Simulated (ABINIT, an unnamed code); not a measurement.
# YbP (Fm-3m): phonons and their coupling to the electrons, part 5 of 6

Wanted: the coupling constant λ of YbP (Fm-3m) at ambient pressure.

ABINIT 10.8.3; DFT PBE, scalar-relativistic, plane waves, PseudoDojo norm-conserving, 4f in core pseudopotentials.

So far, electron-phonon coupling constant: step 10 (coupling on the Fermi surface) 0.128. Also logarithmic mean frequency weighted by the coupling (K): step 10 324. The relaxed cell has a = 5.551 Å (conventional setting).

**11. Electron-phonon sums**

The same sum with Gaussians of 0.14 eV shows how far λ hangs on the way of summing.

Contents of eph.abi:

```
# electron-phonon driver
optdriver 7
eph_task 1
getwfk_filepath "nscfo_WFK"
getddb_filepath "all_DDB"
getdvdb_filepath "all_DVDB"
ddb_ngqpt 4 4 4
eph_intmeth 1
eph_fsmear 0.005
eph_fsewin 0.15
symdynmat 0
dipdip 0
dipquad 0
quadquad 0
ph_ngqpt 12 12 12
ph_nqshift 1
ph_qshift 0.0 0.0 0.0
ph_intmeth 1
ph_smear 3.0 meV
ph_ndivsm 8
ph_nqpath 3
ph_qpath 
    0.0 0.0 0.0
    0.5 0.0 0.5
    0.625 0.25 0.625
prtphdos 0

# basis, mesh and filling
ecut 19.0
ngkpt 16 16 16
nshiftk 1
shiftk 0.0 0.0 0.0
istwfk *1
occopt 7
tsmear 0.01
nband 14
nstep 100
diemac 1000000.0
prtebands 0
prtgsr 0

# cell and atoms
acell 7.417777994 7.417777994 7.417777994
rprim 
    0.0 0.7071067812 0.7071067812
    0.7071067812 0.0 0.7071067812
    0.7071067812 0.7071067812 0.0
ntypat 2
znucl 70 15
natom 2
typat 1 2
xred 
    0.5 0.5 0.5
    0.0 0.0 0.0
pp_dirpath "./pseudo"
pseudos "Yb.upf, P.upf"
```

On the command line:

```sh
$ OMP_NUM_THREADS=1 mpirun -n 8 abinit eph.abi > eph.log
```

eph.abo, the main output file:

```text
[banners, grids, parts of the stress and lines that vanish by symmetry left out]
- input  file    -> eph.abi
- output file    -> eph.abo
- root for input  files -> ephi
- root for output files -> epho

 Symmetries : space group Fm -3 m (#225); Bravais cF (face-center cubic)
================================================================================
 Values of the parameters that define the memory need of the present run
     intxc =       0    ionmov =       0      iscf =       7    lmnmax =       8
     lnmax =       8     mgfft =      30  mpssoang =       4    mqgrid =    3001
     natom =       2  nloc_mem =       1    nspden =       1   nspinor =       1
    nsppol =       1      nsym =      48    n1xccc =    2501    ntypat =       2
    occopt =       7   xclevel =       2
-    mband =          14        mffmem =           1         mkmem =          19
       mpw =        1158          nfft =       27000          nkpt =         145
================================================================================
================================================================================

--------------------------------------------------------------------------------
------------- Echo of variables that govern the present computation ------------
--------------------------------------------------------------------------------
-
- outvars: echo of selected default values
-   iomode0 =  0 , fftalg0 =312 , wfoptalg0 =  0
-
- outvars: echo of global parameters not present in the input file
-  max_nthreads =    1
-
 -outvars: echo values of preprocessed input variables --------
            acell      7.4177779940E+00  7.4177779940E+00  7.4177779940E+00 Bohr
              amu      1.73040000E+02  3.09737620E+01
        ddb_ngqpt        4    4    4
           dipdip           0
          dipquad           0
             ecut      1.90000000E+01 Hartree
       eph_fsewin      1.50000000E-01 Hartree
       eph_fsmear      5.00000000E-03 Hartree
      eph_intmeth           1
-          fftalg         312
           istwfk        1    0    0    0    0    0    0    0    1    0
                         0    0    0    0    0    0    0    0    0    0
                         0    0    0    0    0    0    0    0    0    0
                         0    0    0    0    0    0    0    0    0    0
                         0    0    0    0    0    0    0    0    0    0
                       outvar_i_n : Printing only first  50 k-points.
              ixc     -101130
              kpt      0.00000000E+00  0.00000000E+00  0.00000000E+00
                       6.25000000E-02  0.00000000E+00  0.00000000E+00
                       1.25000000E-01  0.00000000E+00  0.00000000E+00
                       1.87500000E-01  0.00000000E+00  0.00000000E+00
                       [...]
                       outvar_i_n : Printing only first  50 k-points.
         kptrlatt       16    0    0      0   16    0      0    0   16
          kptrlen      1.18684448E+02
P           mkmem          19
            natom           2
            nband          14
            ngfft          30      30      30
             nkpt         145
            nstep         100
             nsym          48
           ntypat           2
              occ      2.000000  2.000000  2.000000  2.000000  2.000000  2.000000
                       2.000000  2.000000  0.000000  0.000000  0.000000  0.000000
                       0.000000  0.000000
                       2.000000  2.000000  2.000000  2.000000  2.000000  2.000000
                       [...]
                       prtocc : prtvol=0, do not print more k-points.
           occopt           7
        optdriver           7
       ph_intmeth        1
        ph_ndivsm           8
         ph_ngqpt       12   12   12
        ph_nqpath           3
         ph_smear      1.10247967E-04 Hartree
        prtebands           0
           prtgsr           0
         prtphdos           0
         quadquad           0
            rprim      0.0000000000E+00  7.0710678120E-01  7.0710678120E-01
                       7.0710678120E-01  0.0000000000E+00  7.0710678120E-01
                       7.0710678120E-01  7.0710678120E-01  0.0000000000E+00
          spgroup         225
        symdynmat        0
           symrel      1  0  0   0  1  0   0  0  1      -1  0  0   0 -1  0   0  0 -1
                       0 -1  1   0 -1  0   1 -1  0       0  1 -1   0  1  0  -1  1  0
                      -1  0  0  -1  0  1  -1  1  0       1  0  0   1  0 -1   1 -1  0
                       0  1 -1   1  0 -1   0  0 -1       0 -1  1  -1  0  1   0  0  1
                       [...]
            typat      1  2
              wtk        0.00024    0.00195    0.00195    0.00195    0.00195    0.00195
                         0.00195    0.00195    0.00098    0.00146    0.00586    0.00586
                         0.00586    0.00586    0.00586    0.00586    0.00586    0.00586
                         0.00586    0.00586    0.00586    0.00586    0.00586    0.00293
                       [...]
                       outvars : Printing only first  50 k-points.
           xangst      2.7756197309E+00  2.7756197309E+00  2.7756197309E+00
                       0.0000000000E+00  0.0000000000E+00  0.0000000000E+00
            xcart      5.2451611210E+00  5.2451611210E+00  5.2451611210E+00
                       0.0000000000E+00  0.0000000000E+00  0.0000000000E+00
             xred      5.0000000000E-01  5.0000000000E-01  5.0000000000E-01
                       0.0000000000E+00  0.0000000000E+00  0.0000000000E+00
            znucl       70.00000   15.00000

================================================================================

 chkinp: Checking input parameters for consistency.

================================================================================
== DATASET  1 ==================================================================
-   mpi_nproc: 8, omp_nthreads: 1 (-1 if OMP is not activated)

--- !DatasetInfo
iteration_state: {dtset: 1, }
dimensions: {natom: 2, nkpt: 145, mband: 14, nsppol: 1, nspinor: 1, nspden: 1, mpw: 1158, }
cutoff_energies: {ecut:  19.0, pawecutdg:  -1.0, }
electrons: {nelect:   1.60000000E+01, charge:   0.00000000E+00, occopt:   7.00000000E+00, tsmear:   1.00000000E-02, }
meta: {optdriver: 7, eph_task: 1, }
...

 mkfilename: getwfk from: nscfo_WFK

 mkfilename: getddb from: all_DDB

 mkfilename: getdvdb from: all_DVDB

- Reading GS states from WFK file: nscfo_WFK
- Reading DDB from file: all_DDB
- Reading DVDB from file: all_DVDB

  ==== Info on the Cryst% object ====
 Real(R)+Recip(G) space primitive vectors, cartesian coordinates (Bohr,Bohr^-1):
 R(1)=  0.0000000  5.2451611  5.2451611  G(1)= -0.0953260  0.0953260  0.0953260
 R(2)=  5.2451611  0.0000000  5.2451611  G(2)=  0.0953260 -0.0953260  0.0953260
 R(3)=  5.2451611  5.2451611  0.0000000  G(3)=  0.0953260  0.0953260 -0.0953260
 Unit cell volume ucvol=  2.8860676E+02 bohr^3
 Angles (23,13,12)=  6.00000000E+01  6.00000000E+01  6.00000000E+01 degrees
 Time-reversal symmetry is present
 Reduced atomic positions [iatom, xred, symbol]:
    1)    0.5000000  0.5000000  0.5000000  Yb
    2)    0.0000000  0.0000000  0.0000000   P

 DDB file with 8 blocks has been read.
- Cannot find dielectric tensor and Born effective charges in DDB file: all_DDB
 Values initialized with zeros.
- Cannot find quadrupole tensor in DDB file: all_DDB
 Values initialized with zeros.
       Homogeneous q point set in the B.Z.
 Grid q points  :       64
  1)   0.00000000E+00  0.00000000E+00  0.00000000E+00
  2)   2.50000000E-01  0.00000000E+00  0.00000000E+00
  3)   5.00000000E-01  0.00000000E+00  0.00000000E+00
  4)  -2.50000000E-01  0.00000000E+00  0.00000000E+00
  5)   0.00000000E+00  2.50000000E-01  0.00000000E+00
  6)   2.50000000E-01  2.50000000E-01  0.00000000E+00
  7)   5.00000000E-01  2.50000000E-01  0.00000000E+00
  8)  -2.50000000E-01  2.50000000E-01  0.00000000E+00
  9)   0.00000000E+00  5.00000000E-01  0.00000000E+00
 10)   2.50000000E-01  5.00000000E-01  0.00000000E+00
 11)   5.00000000E-01  5.00000000E-01  0.00000000E+00
 12)  -2.50000000E-01  5.00000000E-01  0.00000000E+00
 13)   0.00000000E+00 -2.50000000E-01  0.00000000E+00
 14)   2.50000000E-01 -2.50000000E-01  0.00000000E+00
[...]
58)   2.50000000E-01  5.00000000E-01 -2.50000000E-01
 59)   5.00000000E-01  5.00000000E-01 -2.50000000E-01
 60)  -2.50000000E-01  5.00000000E-01 -2.50000000E-01
 61)   0.00000000E+00 -2.50000000E-01 -2.50000000E-01
 62)   2.50000000E-01 -2.50000000E-01 -2.50000000E-01
 63)   5.00000000E-01 -2.50000000E-01 -2.50000000E-01
 64)  -2.50000000E-01 -2.50000000E-01 -2.50000000E-01

 The interatomic forces have been obtained

--- Pseudopotential description ------------------------------------------------
- pspini: atom type   1  psp file is ./pseudo/Yb.upf

- pspini: atom type   2  psp file is ./pseudo/P.upf

   5.67557437E+02                                ecore*ucvol(ha*bohr**3)
--------------------------------------------------------------------------------

 Linear tetrahedron method.
 Mesh step:  10.0 (meV) with npts: 6999
 From emin: -51.9 to emax:  18.1 (eV)
 Number of k-points in the IBZ: 145
 Fermi level:   6.62681486E+00 (eV)
 Total electron DOS at Fermi level in states/eV:   1.70105662E-01
 Total number of electrons at eF:   16.0

- Writing electron DOS to file: epho_EDOS

 ==== Fermi surface info ====
 FS integration done with gaussian method and broadening:  0.1 (meV)
 Total number of k-points in the full mesh: 4096
 For spin: 1
    Number of BZ k-points close to the Fermi surface: 4096 [100.0 %]
    Maximum number of bands crossing the Fermi level: 8
    min band: 6
    Max band: 13

 q-point =    0.000000E+00    0.000000E+00    0.000000E+00
 Mode number    Frequency (Ha)  Linewidth (Ha)  Lambda(q,n)
    1        0.000000E+00    0.000000E+00    0.000000E+00
    2        0.000000E+00    0.000000E+00    0.000000E+00
    3        0.000000E+00    0.000000E+00    0.000000E+00
    4        1.075409E-03    1.241497E-06    7.382080E-02
    5        1.075409E-03    1.241497E-06    7.382080E-02
    6        1.075409E-03    1.241497E-06    7.382080E-02

 q-point =    2.500000E-01    0.000000E+00    0.000000E+00
 Mode number    Frequency (Ha)  Linewidth (Ha)  Lambda(q,n)
    1        3.190774E-04    5.688407E-11    3.842194E-05
    2        3.190774E-04    5.688390E-11    3.842183E-05
    3        4.796378E-04    1.016556E-09    3.038683E-04
    4        1.126642E-03    9.919515E-10    5.374017E-05
    5        1.126642E-03    9.919525E-10    5.374023E-05
    6        1.387635E-03    1.966571E-08    7.023277E-04

 q-point =    5.000000E-01    0.000000E+00    0.000000E+00
 Mode number    Frequency (Ha)  Linewidth (Ha)  Lambda(q,n)
    1        4.382759E-04    8.373334E-42    2.997671E-36
    2        4.382759E-04    8.373326E-42    2.997668E-36
[...]
q-point =    2.500000E-01    2.500000E-01    0.000000E+00
 Mode number    Frequency (Ha)  Linewidth (Ha)  Lambda(q,n)
[...]
q-point =    5.000000E-01    2.500000E-01    0.000000E+00
 Mode number    Frequency (Ha)  Linewidth (Ha)  Lambda(q,n)
[...]
q-point =   -2.500000E-01    2.500000E-01    0.000000E+00
 Mode number    Frequency (Ha)  Linewidth (Ha)  Lambda(q,n)
[...]
q-point =    5.000000E-01    5.000000E-01    0.000000E+00
 Mode number    Frequency (Ha)  Linewidth (Ha)  Lambda(q,n)
[...]
6        1.312441E-03    8.423515E-07    3.362904E-02

 q-point =   -2.500000E-01    5.000000E-01    2.500000E-01
 Mode number    Frequency (Ha)  Linewidth (Ha)  Lambda(q,n)
    1        4.353672E-04    3.243577E-08    1.176775E-02
    2        4.353672E-04    3.243576E-08    1.176775E-02
    3        5.439288E-04    1.198372E-10    2.785404E-05
    4        1.260727E-03    2.910242E-07    1.259121E-02
    5        1.260727E-03    2.910247E-07    1.259123E-02
    6        1.299266E-03    8.194531E-09    3.338172E-04

 lambda=   0.1492

== END DATASET(S) ==============================================================
================================================================================

 -outvars: echo values of variables after computation
            acell      7.4177779940E+00  7.4177779940E+00  7.4177779940E+00 Bohr
           etotal      0.0000000000E+00
            fcart      0.0000000000E+00  0.0000000000E+00  0.0000000000E+00
           strten      0.0000000000E+00  0.0000000000E+00  0.0000000000E+00
================================================================================
```

This step gave:

```yaml
electron_phonon_coupling_constant: 0.1492
logarithmic_mean_frequency_weighted_by_the_coupling: 319.4 K
```

Couplings of single modes at the solved wavevectors; frequencies and widths converted from Hartree. Mode couplings, the first 40 of 45 rows:

```csv
q (fractions),mode,frequency (cm⁻¹),lambda,linewidth (GHz)
0 0 0,4,236,0.0738,8.17
0 0 0,5,236,0.0738,8.17
0 0 0,6,236,0.0738,8.17
0.25 0 0,1,70,0,0
0.25 0 0,2,70,0,0
0.25 0 0,3,105.3,3.00e-4,0.01
0.25 0 0,4,247.3,1.00e-4,0.01
0.25 0 0,5,247.3,1.00e-4,0.01
0.25 0 0,6,304.6,7.00e-4,0.13
0.5 0 0,1,96.2,0,0
0.5 0 0,2,96.2,0,0
0.5 0 0,3,155.5,0,0
0.5 0 0,4,256.9,0,0
0.5 0 0,5,256.9,0,0
0.5 0 0,6,317.3,0,0
0.25 0.25 0,1,61.2,0.0077,0.06
0.25 0.25 0,2,61.2,0.0077,0.06
0.25 0.25 0,3,111.8,0.0658,1.63
0.25 0.25 0,4,248.3,0.1428,17.49
0.25 0.25 0,5,248.3,0.1428,17.49
0.25 0.25 0,6,294,0.0333,5.72
0.5 0.25 0,1,91.2,0,0
0.5 0.25 0,2,99,0,0
0.5 0.25 0,3,124.8,0,0
0.5 0.25 0,4,254.8,1.00e-4,0.02
0.5 0.25 0,5,272.2,0,0
0.5 0.25 0,6,299.4,0,0
-0.25 0.25 0,1,81.9,0,0
-0.25 0.25 0,2,95.5,0,0
-0.25 0.25 0,3,135,0,0
-0.25 0.25 0,4,259.9,0,0
-0.25 0.25 0,5,268.4,0,0
-0.25 0.25 0,6,305.3,0,0
0.5 0.5 0,1,83.4,0.0648,0.89
0.5 0.5 0,2,83.4,0.0648,0.89
0.5 0.5 0,3,104.1,0.0318,0.68
0.5 0.5 0,4,246.9,1.005,121.7
0.5 0.5 0,5,246.9,1.005,121.7
0.5 0.5 0,6,288,0.0336,5.54
-0.25 0.5 0.25,1,95.6,0.0118,0.21
```

The run also writes an interpolated α²F; it is smeared by 3 meV, which distorts soft spectra, and is not used here.

λ sums to 0.15 on the q mesh, where the acoustic modes at Γ count as zero, against 0.13 by tetrahedra; the strongest single coupling, 1.0, is that of mode 4 at q = (0.5 0.5 0).

**12. Coupling on the Fermi surface**

The same sum with Gaussians of 0.27 eV shows how far λ hangs on the way of summing.

Edit eph.abi of step 11 so:

```diff
@@ -8,3 +8,3 @@
 eph_intmeth 1
-eph_fsmear 0.005
+eph_fsmear 0.01
 eph_fsewin 0.15
```

eph.abo, the main output file:

```text
[banners, grids, parts of the stress and lines that vanish by symmetry left out]
- input  file    -> eph.abi
- output file    -> eph.abo
- root for input  files -> ephi
[...]
Symmetries : space group Fm -3 m (#225); Bravais cF (face-center cubic)
[...]
mpw =        1158          nfft =       27000          nkpt =         145
[...]
== DATASET  1 ==================================================================
[...]
cutoff_energies: {ecut:  19.0, pawecutdg:  -1.0, }
[...]
Total number of k-points in the full mesh: 4096
[...]
lambda=   0.1521
[...]
fcart      0.0000000000E+00  0.0000000000E+00  0.0000000000E+00
           strten      0.0000000000E+00  0.0000000000E+00  0.0000000000E+00
================================================================================

[key lines of the parts left out:]
Fermi level:   6.62681486E+00 (eV)
```

Numbers from this step:

* electron-phonon coupling constant: 0.1521
* logarithmic mean frequency weighted by the coupling: 315.8 K

Couplings of single modes at the solved wavevectors; frequencies and widths converted from Hartree. Mode couplings, the first 40 of 45 rows:

```csv
q (fractions),mode,frequency (cm⁻¹),lambda,linewidth (GHz)
0 0 0,4,236,0.0856,9.47
0 0 0,5,236,0.0856,9.47
0 0 0,6,236,0.0856,9.47
0.25 0 0,1,70,0.0033,0.03
0.25 0 0,2,70,0.0033,0.03
0.25 0 0,3,105.3,0.0163,0.36
0.25 0 0,4,247.3,0.0044,0.53
0.25 0 0,5,247.3,0.0044,0.53
0.25 0 0,6,304.6,0.0256,4.72
0.5 0 0,1,96.2,0,0
0.5 0 0,2,96.2,0,0
0.5 0 0,3,155.5,0,0
0.5 0 0,4,256.9,0,0
0.5 0 0,5,256.9,0,0
0.5 0 0,6,317.3,0,0
0.25 0.25 0,1,61.2,0.0103,0.08
0.25 0.25 0,2,61.2,0.0103,0.08
0.25 0.25 0,3,111.8,0.0648,1.61
0.25 0.25 0,4,248.3,0.1963,24.04
0.25 0.25 0,5,248.3,0.1963,24.04
0.25 0.25 0,6,294,0.0554,9.51
0.5 0.25 0,1,91.2,0.0034,0.06
0.5 0.25 0,2,99,9.00e-4,0.02
0.5 0.25 0,3,124.8,0.0012,0.04
0.5 0.25 0,4,254.8,0.0261,3.36
0.5 0.25 0,5,272.2,0.0028,0.41
0.5 0.25 0,6,299.4,0.002,0.36
-0.25 0.25 0,1,81.9,1.00e-4,0
-0.25 0.25 0,2,95.5,0,0
-0.25 0.25 0,3,135,0.0014,0.05
-0.25 0.25 0,4,259.9,0.0017,0.23
-0.25 0.25 0,5,268.4,1.00e-4,0.01
-0.25 0.25 0,6,305.3,0.0012,0.23
0.5 0.5 0,1,83.4,0.0512,0.71
0.5 0.5 0,2,83.4,0.0512,0.71
0.5 0.5 0,3,104.1,0.0239,0.51
0.5 0.5 0,4,246.9,0.6739,81.62
0.5 0.5 0,5,246.9,0.6739,81.62
0.5 0.5 0,6,288,0.0244,4.03
-0.25 0.5 0.25,1,95.6,0.0121,0.22
```

The run also writes an interpolated α²F; it is smeared by 3 meV, which distorts soft spectra, and is not used here.

λ sums to 0.15 on the q mesh, where the acoustic modes at Γ count as zero, against 0.13 by tetrahedra; the strongest single coupling, 0.67, is that of mode 4 at q = (0.5 0.5 0).

**13. The ways of summing compared**

On a dense enough mesh, tetrahedra and narrow Gaussians give the same coupling.

λ by way of summing:

```csv
Fermi-surface sums,lambda (q mesh),ω_log (K)
tetrahedra,0.1277,323.7
Gaussian 0.005 Ha,0.1492,319.4
Gaussian 0.01 Ha,0.1521,315.8
```

On the q mesh λ spans 0.13 to 0.15, the two Gaussian sums agreeing with each other and not with the tetrahedra, so it is not settled.

[end of part 5 of 6]

[Host names and launcher messages were left out of these logs when they were recorded.]

[Logs are printed without paths, hosts, clocks, repeated set-up lines and the standing remarks that a program may print on its own settings, such as how far it seeks lower states.]

[Hosts, paths, dates, database ids (printed as entryN), source tags and the programs' standing remarks are cut or masked in the printed files.]
